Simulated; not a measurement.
## Tc of Rh (Fm-3m) from its phonons

Wanted: λ, ω_log and Tc of Rh (Fm-3m). The cell shown first is a relaxed one, from steps not shown here.

Main program and level: unnamed code; DFT PBE, spin-orbit coupling, plane waves, PAW, in the first sound run; inputs show where later runs differ.

### Step 1. The cell after earlier relaxation steps

Symmetry: Fm-3m, No. 225, cubic system. The conventional cell has a = 3.830 Å, b = 3.830 Å, c = 3.830 Å, α = 90.00°, β = 90.00°, γ = 90.00°. Nearest to Rh lie 12 Rh at 2.71 Å.

### Step 2. Electron–phonon run: spin–orbit coupling

The run that gives the couplings also evaluates McMillan's and Allen and Dynes's formulas and, where asked, the Eliashberg equations, over a range of μ*.

input.yaml reads:

```yaml
crystal:
  lattice:
    - [0.0, 1.915167435, 1.915167435]
    - [1.915167435, 0.0, 1.915167435]
    - [1.915167435, 1.915167435, 0.0]
  atoms:
    - { symbol: Rh, position: [0.0, 0.0, 0.0] }
kpoints:
  mp_grid: { grid: [12, 12, 12] }
hamiltonian:
  xc: pbe
  pseudopotentials: { kind: paw_fr }
scf:
  occupations: { method: methfessel_paxton, width: 0.2 }
output:
  eigenvalues: true
magnetization:
  noncollinear: true
  spin_orbit: true
phonons:
  method: dfpt
  qmesh: [4, 4, 4]
  temperatures: { t_max: 1000, t_step: 50 }
  qpath:
    path:
      - [[0.0, 0.0, 0.0], [0.5, 0.0, 0.5], [0.625, 0.25, 0.625]]
      - [[0.375, 0.375, 0.75], [0.0, 0.0, 0.0], [0.5, 0.5, 0.5], [0.5, 0.25, 0.75], [0.5, 0.0, 0.5]]
    npoints: 10
  electrical_resistivity:
    mesh: [20, 20, 20]
    temperatures: [20.0, 50.0, 80.0, 100.0, 150.0, 200.0, 273.0, 300.0, 400.0, 500.0, 600.0, 800.0]
  superconductivity: { mesh: [20, 20, 20] }
```

The run is started by

```bash
$ dft run input.yaml --threads 4 --pin off --max-ram 12288MiB --backend cpu --events-out ev --progress --plain --runs-dir out
```

Numbers of over 12 decimals in the logs are rounded to 6 here.

Output:

```text
Engine: dft, aarch64-unknown-linux-gnu
Pseudopotentials: kind: paw_fr
Pseudopotential: Rh, paw_fr, valence charge 17, recommended cutoff 420 eV (normal), Rh.paw#standard-fr
Functional definition: PBE
  parameter kappa = 0.804
  parameter beta = 0.066725
  exchange = pbe_x(kappa = kappa, mu = beta*pi^2/3)
  correlation = pbe_c(beta = beta)
non-collinear run that drives no moment, with spin-orbit: no starting moment large enough to seed its density (crystal.atoms[].spin), no starting occupations that ask for one, no magnetisation constraint and no magnetic field, so the semilocal B_xc is pinned to zero
Crystal: 1 atoms, lattice volume = 14.049 Å³
Basis set: ecut = 420 eV, 283 PW (Γ), exchange–correlation on 40×40×40 points (8 copies of the dense FFT grid, shifted against one another)
Bands: 26, of which v1, the nominal top of the filled ones, is band 17 counted from 1 (16 counted from 0)
Symmetry: 48 space group operations + 48 with time reversal
k-points: 72 of 1728
Projection manifold: j_resolved (fully-relativistic pseudo-atomic orbitals)
Non-local potential: Rh, projectors of the file, l = 0: 3, l = 1: 4, l = 2: 4, l = 3: 2
PAW form: soft (Blöchl's): semilocal exchange-correlation on the pseudo side does not see the compensation charge
PAW one-centre angular grid: Rh, 590 points (default); XC on 96 Gauss nodes
Initial density: superposition of atomic densities (chi_scale 0.1, normalization cell)
Initial wavefunctions: pseudopotential atomic-orbital guess
Functional: x = pbe(κ = 0.804, μ = 0.219515), c = pbe(β = 0.066725)
SCF iter   1: F=—  HF=-6405.202761 eV  |F-HF|=—  |Δ(HF+E_count)|=         —  Δρ=1.15e-1  dr2=1.73e0  dr2_m=0.00e0 (ungated)  ethr=3.10e-3  |M|=0.00e0 ∫|m|=0.00e0 μB  |m|>n=0.0e0 m-floor=0.0e0 τ_xc=0.0e0  β_m=0.30  ⟨swp⟩=6.5  Hψ=4635  notcnv=0  defer=54
preconditioner: auto → none  [metal: Δε(μ)=0.061 eV  Ē_g=13.513 eV  σ=0.200 eV  W_gap=0.25  n_scr=0 (ndim 8)  ℏωp=29.7 eV  f_vac=0.000  D(μ)=0.76/eV (n_scr^D=8)]
SCF iter   2: F=—  HF=-6404.735920 eV  |F-HF|=—  |Δ(HF+E_count)|=   4.67e-1  S|Δr|=    0.00e0  Δρ=3.91e-2  dr2=1.32e-1  dr2_m=0.00e0 (ungated)  ethr=3.10e-3  |M|=0.00e0 ∫|m|=0.00e0 μB  |m|>n=0.0e0 m-floor=0.0e0 τ_xc=0.0e0  β_m=0.35  ⟨swp⟩=2.6  Hψ=1934  notcnv=0  defer=206
SCF iter   3: F=—  HF=-6404.705852 eV  |F-HF|=—  |Δ(HF+E_count)|=   3.01e-2  S|Δr|=    0.00e0  Δρ=1.86e-2  dr2=1.22e-2  dr2_m=0.00e0 (ungated)  ethr=7.76e-4  |M|=0.00e0 ∫|m|=0.00e0 μB  |m|>n=0.0e0 m-floor=0.0e0 τ_xc=0.0e0  β_m=0.62  ⟨swp⟩=2.1  Hψ=1287  notcnv=0  defer=206
SCF iter   4: F=—  HF=-6404.703410 eV  |F-HF|=—  |Δ(HF+E_count)|=   2.44e-3  S|Δr|=    0.00e0  Δρ=8.41e-4  dr2=6.08e-5  dr2_m=0.00e0 (ungated)  ethr=7.16e-5  |M|=0.00e0 ∫|m|=0.00e0 μB  |m|>n=0.0e0 m-floor=0.0e0 τ_xc=0.0e0  β_m=0.81  ⟨swp⟩=2.0  Hψ=1183  notcnv=0  defer=206
SCF iter   5: F=—  HF=-6404.703399 eV  |F-HF|=—  |Δ(HF+E_count)|=   1.09e-5  S|Δr|=    0.00e0  Δρ=1.24e-4  dr2=7.86e-7  dr2_m=0.00e0 (ungated)  ethr=3.57e-7  |M|=0.00e0 ∫|m|=0.00e0 μB  |m|>n=0.0e0 m-floor=0.0e0 τ_xc=0.0e0  β_m=0.87  ⟨swp⟩=2.7  Hψ=1461  notcnv=0  defer=206
SCF iter   6: F=—  HF=-6404.703400 eV  |F-HF|=—  |Δ(HF+E_count)|=   1.07e-6  S|Δr|=    0.00e0  Δρ=1.14e-5  dr2=7.59e-9  dr2_m=0.00e0 (ungated)  ethr=4.62e-9  |M|=0.00e0 ∫|m|=0.00e0 μB  |m|>n=0.0e0 m-floor=0.0e0 τ_xc=0.0e0  β_m=0.89  ⟨swp⟩=2.3  Hψ=1188  notcnv=0  defer=206
SCF iter   7: F=—  HF=-6404.703400 eV  |F-HF|=—  |Δ(HF+E_count)|=   2.79e-9  S|Δr|=    0.00e0  Δρ=1.41e-6  dr2=1.66e-10  dr2_m=0.00e0 (ungated)  ethr=4.47e-11  |M|=0.00e0 ∫|m|=0.00e0 μB  |m|>n=0.0e0 m-floor=0.0e0 τ_xc=0.0e0  β_m=0.95  ⟨swp⟩=2.3  Hψ=1444  notcnv=0  defer=206
SCF iter   8: F=-6404.703400 eV  HF=-6404.703400 eV  |F-HF|=9.09e-13  |Δ(HF+E_count)|=  3.37e-11  S|Δr|=    0.00e0  Δρ=5.42e-8  dr2=1.27e-13  dr2_m=0.00e0 (ungated)  ethr=1.00e-12  |M|=0.00e0 ∫|m|=0.00e0 μB  |m|>n=0.0e0 m-floor=0.0e0 τ_xc=0.0e0  ⟨swp⟩=10.0  Hψ=4775  notcnv=0
SCF 1 converged in 8 iterations: F = -6404.703400 eV  dr2 = 1.27e-13
  greatest PAW one-centre occupation: 1.000 electrons in one spin orbital (limit 2), on the Rh atom at site 0 (counted from 0), in its partial waves of l = 0
NSCF: frozen V_eff on 72 k-points
NSCF: frozen V_eff on 163 k-points
DFPT response loops at q = (0, 0, 0) (fractional): preconditioner auto → Kerker (q_TF=auto, 2.816 Å⁻¹) (partly filled bands, converged f_vac=0.000); β = 1.00, the filter's whole step (`scf.mixing.beta` (0.30) is not read by the response loops under this deck's `scf.mixing.preconditioner`; to damp them name `kerker` or `kerker_dos`, under which they read `scf.mixing.beta`, and type it under 1.00, their step now; both keys bind the ground state too); Broyden in place of MSR1
NSCF: frozen V_eff on 1872 k-points
DFPT response loops at q = (0, 0, 0.25) (fractional): mixed as the last ones told, above
NSCF: frozen V_eff on 952 k-points
DFPT response loops at q = (0, 0, -0.5) (fractional): mixed as the last ones told, above
NSCF: frozen V_eff on 1020 k-points
DFPT response loops at q = (0, 0.25, 0.25) (fractional): mixed as the last ones told, above
NSCF: frozen V_eff on 3456 k-points
DFPT response loops at q = (0, 0.25, -0.5) (fractional): mixed as the last ones told, above
NSCF: frozen V_eff on 1872 k-points
DFPT response loops at q = (0, 0.25, -0.25) (fractional): mixed as the last ones told, above
NSCF: frozen V_eff on 560 k-points
DFPT response loops at q = (0, -0.5, -0.5) (fractional): mixed as the last ones told, above
NSCF: frozen V_eff on 1020 k-points
DFPT response loops at q = (0.25, -0.5, -0.25) (fractional): mixed as the last ones told, above
Projection manifold: j_resolved (fully-relativistic pseudo-atomic orbitals)
SCF iter   1: F=—  HF=-6405.202761 eV  |F-HF|=—  |Δ(HF+E_count)|=         —  Δρ=1.15e-1  dr2=1.73e0  dr2_m=0.00e0 (ungated)  ethr=3.10e-3  |M|=0.00e0 ∫|m|=0.00e0 μB  |m|>n=0.0e0 m-floor=0.0e0 τ_xc=0.0e0  β_m=0.30  ⟨swp⟩=6.5  Hψ=4635  notcnv=0  defer=54
SCF iter   2: F=—  HF=-6404.735920 eV  |F-HF|=—  |Δ(HF+E_count)|=   4.67e-1  S|Δr|=    0.00e0  Δρ=3.91e-2  dr2=1.32e-1  dr2_m=0.00e0 (ungated)  ethr=3.10e-3  |M|=0.00e0 ∫|m|=0.00e0 μB  |m|>n=0.0e0 m-floor=0.0e0 τ_xc=0.0e0  β_m=0.35  ⟨swp⟩=2.6  Hψ=1934  notcnv=0  defer=206
SCF iter   3: F=—  HF=-6404.705852 eV  |F-HF|=—  |Δ(HF+E_count)|=   3.01e-2  S|Δr|=    0.00e0  Δρ=1.86e-2  dr2=1.22e-2  dr2_m=0.00e0 (ungated)  ethr=7.76e-4  |M|=0.00e0 ∫|m|=0.00e0 μB  |m|>n=0.0e0 m-floor=0.0e0 τ_xc=0.0e0  β_m=0.62  ⟨swp⟩=2.1  Hψ=1287  notcnv=0  defer=206
[...]
Hall coefficient in a weak field at 50 K (a third of the trace): 4.386e-11 m³/C (as a tensor it moves by 7.5 % between the two finest meshes); by each state's relaxation time: 4.316e-11 m³/C; by a constant relaxation time: 4.877e-11 m³/C
  mean free path at 80 K (of a tensor a third of its trace): 70.8 nm by what each carries, 57.2 by the Fermi surface alone
  Hall coefficient in a weak field at 80 K (a third of the trace): 5.670e-11 m³/C (as a tensor it moves by 6.0 % between the two finest meshes); by each state's relaxation time: 4.316e-11 m³/C; by a constant relaxation time: 4.879e-11 m³/C
  mean free path at 100 K (of a tensor a third of its trace): 39.3 nm by what each carries, 33.0 by the Fermi surface alone
  Hall coefficient in a weak field at 100 K (a third of the trace): 6.084e-11 m³/C (as a tensor it moves by 5.9 % between the two finest meshes); by each state's relaxation time: 4.258e-11 m³/C; by a constant relaxation time: 4.879e-11 m³/C
  mean free path at 150 K (of a tensor a third of its trace): 17.8 nm by what each carries, 15.7 by the Fermi surface alone
  Hall coefficient in a weak field at 150 K (a third of the trace): 6.332e-11 m³/C (as a tensor it moves by 5.3 % between the two finest meshes); by each state's relaxation time: 4.174e-11 m³/C; by a constant relaxation time: 4.873e-11 m³/C
  mean free path at 200 K (of a tensor a third of its trace): 11.7 nm by what each carries, 10.5 by the Fermi surface alone
  Hall coefficient in a weak field at 200 K (a third of the trace): 6.333e-11 m³/C (as a tensor it moves by 4.9 % between the two finest meshes); by each state's relaxation time: 4.148e-11 m³/C; by a constant relaxation time: 4.864e-11 m³/C
  mean free path at 273 K (of a tensor a third of its trace): 8.01 nm by what each carries, 7.24 by the Fermi surface alone
  Hall coefficient in a weak field at 273 K (a third of the trace): 6.306e-11 m³/C (as a tensor it moves by 4.6 % between the two finest meshes); by each state's relaxation time: 4.132e-11 m³/C; by a constant relaxation time: 4.845e-11 m³/C
  mean free path at 300 K (of a tensor a third of its trace): 7.19 nm by what each carries, 6.51 by the Fermi surface alone
  Hall coefficient in a weak field at 300 K (a third of the trace): 6.296e-11 m³/C (as a tensor it moves by 4.5 % between the two finest meshes); by each state's relaxation time: 4.127e-11 m³/C; by a constant relaxation time: 4.837e-11 m³/C
  mean free path at 400 K (of a tensor a third of its trace): 5.25 nm by what each carries, 4.75 by the Fermi surface alone
  Hall coefficient in a weak field at 400 K (a third of the trace): 6.259e-11 m³/C (as a tensor it moves by 4.2 % between the two finest meshes); by each state's relaxation time: 4.107e-11 m³/C; by a constant relaxation time: 4.800e-11 m³/C
  mean free path at 500 K (of a tensor a third of its trace): 4.15 nm by what each carries, 3.76 by the Fermi surface alone
  Hall coefficient in a weak field at 500 K (a third of the trace): 6.223e-11 m³/C (as a tensor it moves by 3.9 % between the two finest meshes); by each state's relaxation time: 4.087e-11 m³/C; by a constant relaxation time: 4.757e-11 m³/C
  mean free path at 600 K (of a tensor a third of its trace): 3.43 nm by what each carries, 3.11 by the Fermi surface alone
  Hall coefficient in a weak field at 600 K (a third of the trace): 6.191e-11 m³/C (as a tensor it moves by 3.6 % between the two finest meshes); by each state's relaxation time: 4.072e-11 m³/C; by a constant relaxation time: 4.708e-11 m³/C
  mean free path at 800 K (of a tensor a third of its trace): 2.56 nm by what each carries, 2.31 by the Fermi surface alone
  Hall coefficient in a weak field at 800 K (a third of the trace): 6.148e-11 m³/C (as a tensor it moves by 3.3 % between the two finest meshes); by each state's relaxation time: 4.058e-11 m³/C; by a constant relaxation time: 4.604e-11 m³/C
  the resistivity times a path that all electrons share, by the Fermi surface of the deck's mesh alone (a third of the trace): 3.480e-16 Ω·m²
  not converged in the mesh (λ; λ_tr; the resistivity at 20 K by 22.85 %; the resistivity at 50 K by 18.30 %; the resistivity at 80 K by 15.81 %; the resistivity at 100 K by 15.28 %; the resistivity at 150 K by 14.94 %; the resistivity at 200 K by 14.92 %; the resistivity at 273 K by 15.02 %; the resistivity at 300 K by 15.07 %; the resistivity at 400 K by 15.23 %; the resistivity at 500 K by 15.33 %; the resistivity [...]
  vibrations of 64 cells: unjudged by the run; compare a larger repeat
  the changes of the potential over all sites missed a rigid shift's by 0.00 % (the site terms' by 0.06 %)
  at the force constants' own smearing the fine mesh and the k-points of their solves give squared frequencies that differ by 7.2 % of the larger at the most, at (0, 0.25, -0.5)
--- Superconductivity: potentials and phonons of a 4×4×4 supercell ---
  pairing by harmonic phonons, the Coulomb pseudopotential μ* a number that belongs to the density of states as it is resolved here, over the window of the coupled states (the step to the narrow window bounds nothing of what lies beyond); spin fluctuations and a repulsion that differs between states are left out
           mesh         λ    ħω_log (meV)  μ* declared at (meV)
       20×20×20    0.3866          20.794               21.538
       10×10×10    0.3503          20.700               21.453
          5×5×5    0.3332          20.311               21.171
  λ by the species' shares of the modes' patterns: Rh 0.3866
  with the Fermi level up to 29.1 meV (the hardest mode) off, states and modes as they are: density of states 0.6622 to 0.6810 /eV of one spin and cell, λ 0.3862 to 0.3897
  transition temperature on the deck's mesh (K), isotropic and anisotropic, restricted to the Fermi surface (FSR) and over the full bandwidth (FBW), and the last with the density of states resolved in a narrower window:
        μ*   McMillan   Allen–Dynes      iso. FSR      iso. FBW    aniso. FSR    aniso. FBW  narrow window
      0.08      1.331         1.350         1.288         1.290         1.395         1.397          1.397
      0.10      0.829         0.840         0.781         0.782         0.869         0.871          0.871
      0.12      0.468         0.473         0.430         0.431         0.498         0.499          0.499
      0.13      0.335         0.339         0.305         0.305         0.362         0.363          0.363
      0.14      0.231         0.233         0.208         0.209         0.256         0.256          0.256
      0.16      0.095         0.096    none_found    none_found         0.114         0.114          0.114
      0.20      0.006         0.006    none_found    none_found    none_found    none_found     none_found
  none_found: no transition down to 0.1 K
  isotope coefficients −∂ln Tc/∂ln M under μ* = 0.13, the force constants as they are, of the isotropic transitions restricted to the Fermi surface and over the full bandwidth: Rh 0.194 and 0.195
  gaps at the Fermi level over the full bandwidth under μ* = 0.1, 0.218 K: 0.050 to 0.230 meV
  gaps at the Fermi level over the full bandwidth under μ* = 0.13, 0.091 K: 0.015 to 0.101 meV
  gaps at the Fermi level over the full bandwidth under μ* = 0.16, 0.029 K: 0.002 to 0.034 meV
  not converged in the mesh (λ, the transition temperature): between neighbouring meshes, the two finest first, λ moves by 9.39 % and 4.87 % and the anisotropic transition temperature over the full bandwidth at μ* = 0.13 by 47.86 % and 4.60 %; converged means that the two finest part by at most 2.00 % and 5.00 %
  vibrations of 64 cells: unjudged by the run; compare a larger repeat
  the changes of the potential over all sites missed a rigid shift's by 0.00 % (the site terms' by 0.06 %)
  at the force constants' own smearing the fine mesh and the k-points of their solves give squared frequencies that differ by 7.2 % of the larger at the most, at (0, 0.25, -0.5)
[key lines of the parts left out:]
SCF converged after 8 iterations
Magnetization: |M| = 0.0000 μB,  M = (+0.0000, +0.0000, +0.0000) μB
Free energy (F): -6404.703400 eV
Fermi energy:    21.808184 eV
```

Run time: 8 min. Hardware: 4 threads of Arm Neoverse V2, shared host; peak memory 8.2 GiB.

This step gave:

| Quantity | Value |
| --- | --- |
| volume per atom | 14.05 Å³ |
| metallic on mesh | yes |
| gap on the k-mesh | 0 eV |
| zero point energy | 0.03170 eV/cell |
| share of imaginary modes in the plain interpolation between solved wavevectors | 0 |
| highest frequency, solved or plainly interpolated | 236.5 cm⁻¹ |
| Debye temperature (second moment) | 326 K |
| resistivity at 300 K | 5.349 μΩ cm |
| coupling constant λ | 0.3866 |
| density of states at the Fermi level | 0.6692 states/eV a spin and cell |
| log mean phonon energy ħω_log | 20.79 meV |
| transport coupling constant λ_tr | 0.4221, 0.4221, 0.4221 (xx, yy, zz) |
| Drude plasma energy | 9.308, 9.308, 9.308 eV (xx, yy, zz) |
| resistivity times mean free path | 3.48, 3.48, 3.48 × 10⁻¹⁶ Ω m² (xx, yy, zz) |
| second-moment phonon energy ħω₂ | 21.54 meV |
| coupling λ by branch | 0.144, 0.138, 0.104 (branches by rank of frequency) |

An empty cell: under 1 mK by a formula, or no transition down to the floor of the Eliashberg search. Transition temperatures:

```tsv
μ*	McMillan Tc (K)	Allen–Dynes Tc (K)	isotropic Fermi-surface Tc (K)	isotropic full bandwidth Tc (K)	anisotropic Fermi-surface Tc (K)	anisotropic full bandwidth Tc (K)	anisotropic narrow window Tc (K)
0.08	1.33	1.35	1.29	1.29	1.39	1.4	1.4
0.1	0.829	0.84	0.781	0.782	0.869	0.871	0.871
0.12	0.468	0.473	0.43	0.431	0.498	0.499	0.499
0.13	0.335	0.339	0.305	0.305	0.362	0.363	0.363
0.14	0.231	0.233	0.208	0.209	0.256	0.256	0.256
0.16	0.0946	0.0956	-	-	0.114	0.114	0.114
0.2	0.00611	0.00616	-	-	-	-	-
```

[end of part 1 of 2]

[Logs are printed without paths, hosts, clocks, repeated set-up lines and the standing remarks that a program may print on its own settings, such as how far it seeks lower states.]

[Hosts, paths, dates, database ids (printed as entryN), source tags and the programs' standing remarks are cut or masked in the printed files.]
